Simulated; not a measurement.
# CdBr2 (model structure): what the settings do to the optical spectrum, part 2 of 2

How far do the settings move the optical read-outs of CdBr2 (model structure)? The cell was made here by substitution or stacking, whether or not such a phase is known.

DFT, PBE, plane-wave PAW, default files, scalar-relativistic, independent-particle optical response without local fields.

So far. Step 4 (Functional LDA): The static polarisability goes from 1.83 to 1.96 Å, the least direct gap goes from 3.24 to 3.00 eV, the onset goes from 3.51 to 3.28 eV and the strongest peak goes from 6.31 to 6.10 eV, at about the same cost. Step 5 (Biaxial strain, x +4.0 %, y +4.0 %): The static polarisability hardly moves (1.833 to 1.836 Å), the least direct gap goes from 3.24 to 2.98 eV, the onset goes from 3.51 to 3.15 eV and the strongest peak goes from 6.31 to 6.26 eV, at about the same cost.

## 7. Uniaxial strain, x +4.0 %

Contents of input.yaml:

```yaml
crystal:
  lattice:
    - [4.2245473303, 0.0, 0.0]
    - [2.1122736652, 3.5178512573, 0.0]
    - [0.0, 0.0, 18.13]
  atoms:
    - { symbol: Cd, position: [0.0, 0.0, 0.5] }
    - { symbol: Br, position: [0.6666666667, 0.6666666667, 0.4135944076] }
    - { symbol: Br, position: [0.3333333333, 0.3333333333, 0.5864055924] }
kpoints:
  mp_grid: { grid: [8, 8, 1] }
scf:
  occupations: { method: fixed }
hamiltonian:
  xc: pbe
  pseudopotentials: { kind: paw }
output:
  optics:
    e_range: [0, 12]
    de: 0.05
    sigma: 0.1
    nscf_kmesh: { grid: [14, 14, 1] }
    bands: { spectra_wanted_up_to: 12 }
```

Command:

```sh
$ dft run input.yaml --threads 4 --pin off --max-ram 8192MiB --backend cpu --events-out ev --progress --plain --runs-dir out
```

Numbers of over 12 decimals in the logs are rounded to 6 here.

The log of the run:

```text
[...]
Crystal: 3 atoms, lattice volume = 269.436 Å³
Basis set: ecut = 420 eV, 5237 PW (Γ)
Bands: 21, of which v1, the nominal top of the filled ones, is band 17 counted from 1 (16 counted from 0)
[...]
k-points: 21 of 64
[...]
SCF 1 converged in 8 iterations: F = -13823.444737 eV  dr2 = 3.17e-12
[...]
SCF converged after 8 iterations
Free energy (F): -13823.444737 eV
[...]
Fermi energy:    -3.682557 eV
[...]
(head of the table of spectra)
# eps_inf(xx yy zz) = 2.268414 2.268955 2.112462
# eps_inf_bands = all
# eps_inf_summed_bands(xx yy zz) = 2.216481 2.217074 2.059944
# eps_inf_completed(xx yy zz) = 2.268414 2.268955 2.112462
# k_sum = mesh_cells
# eps2_relative_error = 0.0008
# eps_inf_relative_error = 0.0041
# f_sum_n_eff(xx yy zz) = 15.984583 15.999103 15.911066 of n_electrons = 34.000000
# f_sum_n_eff_momentum_only(xx yy zz) = 14.157557 14.170525 14.126980
# n_bands = 49
# n_bands_set_by = photon_energy
# valid_up_to_ev = 17.142910
# evaluated_top_ev = 120.250000
# all_electron_strengths = true
# band_completion = completed
# lanczos_steps = 9
# wanted_up_to_ev = 12.000000
# change_inside_cells = 0.0008 (estimated)
```

It took 35 s on 4 threads of AMD EPYC 7R13 (Zen 3), shared host; peak memory 1.4 GiB; 2.2 min of CPU time.

Read-outs, printed or worked out from the files:

| Item | Value |
| --- | --- |
| static polarisability along x | 1.830 Å |
| onset (0.5 % absorbance, or the direct gap if higher) | 3.359 eV |
| strongest absorbance peak | 6.268 eV |
| peak absorbance | 18.73 % |
| least direct gap on the mesh | 3.069 eV |
| spectra valid up to | 17.14 eV |
| program's estimate of the k-sum error in Im epsilon | 0.08 % |
| electrons in the f-sum | 15.98 |

The atoms keep their fractional positions in the strained cell; they aren't relaxed.

The static polarisability stays at 1.83 Å, the least direct gap goes from 3.24 to 3.07 eV, the onset goes from 3.51 to 3.36 eV and the strongest peak goes from 6.31 to 6.27 eV, at 1.9 times the base run's time.

## 8. Settings drawn wide

A setting or two is moved away from the usual value to see whether the spectrum cares.

Contents of input.yaml:

```yaml
crystal:
  lattice:
    - [4.0620647407, 0.0, 0.0]
    - [2.0310323704, 3.5178512573, 0.0]
    - [0.0, 0.0, 18.13]
  atoms:
    - { symbol: Cd, position: [0.0, 0.0, 0.5] }
    - { symbol: Br, position: [0.6666666667, 0.6666666667, 0.4135944076] }
    - { symbol: Br, position: [0.3333333333, 0.3333333333, 0.5864055924] }
kpoints:
  mp_grid: { grid: [10, 10, 1] }
scf:
  occupations: { method: fixed }
hamiltonian:
  xc: pbe
  pseudopotentials: { kind: paw }
  dispersion: d3bjatm
output:
  optics:
    e_range: [0, 12]
    de: 0.05
    sigma: 0.1
    nscf_kmesh: { grid: [15, 15, 1] }
    bands: { spectra_wanted_up_to: 12 }
```

The log of the run:

```text
[...]
Crystal: 3 atoms, lattice volume = 259.073 Å³
Basis set: ecut = 420 eV, 5053 PW (Γ)
Bands: 21, of which v1, the nominal top of the filled ones, is band 17 counted from 1 (16 counted from 0)
[...]
k-points: 14 of 100
[...]
SCF 1 converged in 9 iterations: F = -13824.056744 eV  dr2 = 1.15e-13
[...]
SCF converged after 9 iterations
Free energy (F): -13824.056744 eV
[...]
Fermi energy:    -3.497709 eV
[...]
(head of the table of spectra)
# eps_inf(xx yy zz) = 2.270425 2.270425 2.126053
# eps_inf_bands = all
# eps_inf_summed_bands(xx yy zz) = 2.216788 2.216788 2.071918
# eps_inf_completed(xx yy zz) = 2.270425 2.270425 2.126053
# k_sum = mesh_cells
# eps2_relative_error = 0.0009
# eps_inf_relative_error = 0.0042
# f_sum_n_eff(xx yy zz) = 16.047844 16.047844 15.981096 of n_electrons = 34.000000
# f_sum_n_eff_momentum_only(xx yy zz) = 14.197917 14.197917 14.166740
# n_bands = 48
# n_bands_set_by = photon_energy
# valid_up_to_ev = 17.104795
# evaluated_top_ev = 120.350000
# all_electron_strengths = true
# band_completion = completed
# lanczos_steps = 9
# wanted_up_to_ev = 12.000000
# change_inside_cells = 0.0007 (estimated)
```

The job ended after 18 s (4 threads; peak memory 1.2 GiB).

Read-outs, printed or worked out from the files:

```
static polarisability along x                         : 1.833 Å
onset (0.5 % absorbance, or the direct gap if higher) : 3.509 eV
strongest absorbance peak                             : 6.313 eV
peak absorbance                                       : 23.61 %
least direct gap on the mesh                          : 3.239 eV
bands summed                                          : 48
spectra valid up to                                   : 17.10 eV
program's estimate of the k-sum error in Im epsilon   : 0.09 %
electrons in the f-sum                                : 16.05
```

The absorbance of the free sheet has structure finer than the step of the table below, so its rows give means over 0.25 eV, whole bins alone (the curve runs from 0 to 12 eV). Peaks (eV: height): base run 5.100: 15.6, 6.300: 23.5, 8.800: 13.4, 9.950: 14.2; settings drawn wide 5.100: 15.6, 6.300: 23.5, 8.800: 13.4, 9.950: 14.2.

The runs together. Table of absorbance of the free sheet by photon energy; means over each step:

```tsv
photon energy (eV)	base run (%)	settings drawn wide (%)
3.00	3.9e-4	3.9e-4
3.25	0.0578	0.0578
3.50	0.678	0.678
3.75	2.77	2.77
4.00	3.15	3.15
4.25	3.44	3.44
4.50	3.44	3.44
4.75	3.75	3.75
5.00	11.4	11.4
5.25	10.5	10.5
5.50	8.54	8.54
5.75	7.71	7.71
6.00	7.98	7.98
6.25	18.8	18.8
6.50	14.1	14.1
6.75	7.38	7.38
7.00	6.23	6.23
7.25	5.31	5.31
7.50	5.43	5.43
7.75	8.27	8.27
8.00	9.81	9.81
8.25	10.8	10.8
8.50	9.93	9.93
8.75	12.7	12.7
9.00	11.9	11.9
9.25	9.95	9.95
9.50	11.1	11.1
9.75	9.94	9.94
10.00	12.5	12.5
10.25	10.2	10.2
10.50	8.34	8.34
10.75	6.05	6.05
11.00	5.92	5.92
11.25	6.49	6.49
11.50	6.35	6.35
11.75	6.81	6.81
```

The static polarisability stays at 1.83 Å, the least direct gap stays at 3.24 eV, the onset stays at 3.51 eV and the strongest peak stays at 6.31 eV, at about the same cost.

## 9. Runs side by side

Missteps, static runs and runs along another axis are left out of this table.

Times are for 4 threads of AMD EPYC 7R13 (Zen 3), shared host. The series side by side:

```tsv
no.	run	static polarisability along x (Å)	onset (0.5 % absorbance, or the direct gap if higher) (eV)	least direct gap on the mesh (eV)	strongest absorbance peak (eV)	time	memory (GiB)
1	spectrum	1.833	3.509	3.239	6.313	19 s	1.2
2	functional LDA	1.962	3.280	3.000	6.100	18 s	1.2
3	biaxial strain, x +4.0 %, y +4.0 %	1.836	3.151	2.980	6.257	19 s	1.2
4	uniaxial strain, x +4.0 %	1.830	3.359	3.069	6.268	35 s	1.4
5	settings drawn wide	1.833	3.509	3.239	6.313	18 s	1.2
```

## 10. Summary of results

| Quantity | Value |
| --- | --- |
| static polarisability along x | 1.83 Å |
| onset (0.5 % absorbance, or the direct gap if higher) | 3.51 eV |
| strongest absorbance peak | 6.31 eV |
| peak absorbance | 23.6 % |

In words: The static polarisability, missteps apart, moves most in “functional LDA” (+7 %). It changes by under 1 % in “biaxial strain, x +4.0 %, y +4.0 %”, “uniaxial strain, x +4.0 %” and “settings drawn wide”. In the base run the highest peak of the absorbance is 23.6 % of normally incident light, at 6.31 eV (E ∥ x, up to 12 eV). Across the runs of step 9 the static polarisability along x runs from 1.83 Å (uniaxial strain, x +4.0 %) to 1.96 Å (functional LDA), while the wall time spans a factor of 1.9. Excitons and phonon-assisted transitions are missing, and so are local fields; PBE gaps are as a rule too small, which pulls the onset down and the polarisability up. In the base run ε includes the program's bounded estimate of what the bands above those summed add. In the base run the cell is 18.1 Å high, and the in-plane polarisability is (ε − 1) times that height over 4π; a run in another cell uses its own height.

[Logs are printed without paths, hosts, clocks, repeated set-up lines and the standing remarks that a program may print on its own settings, such as how far it seeks lower states.]

[Hosts, paths, dates, database ids (printed as entryN), source tags and the programs' standing remarks are cut or masked in the printed files.]
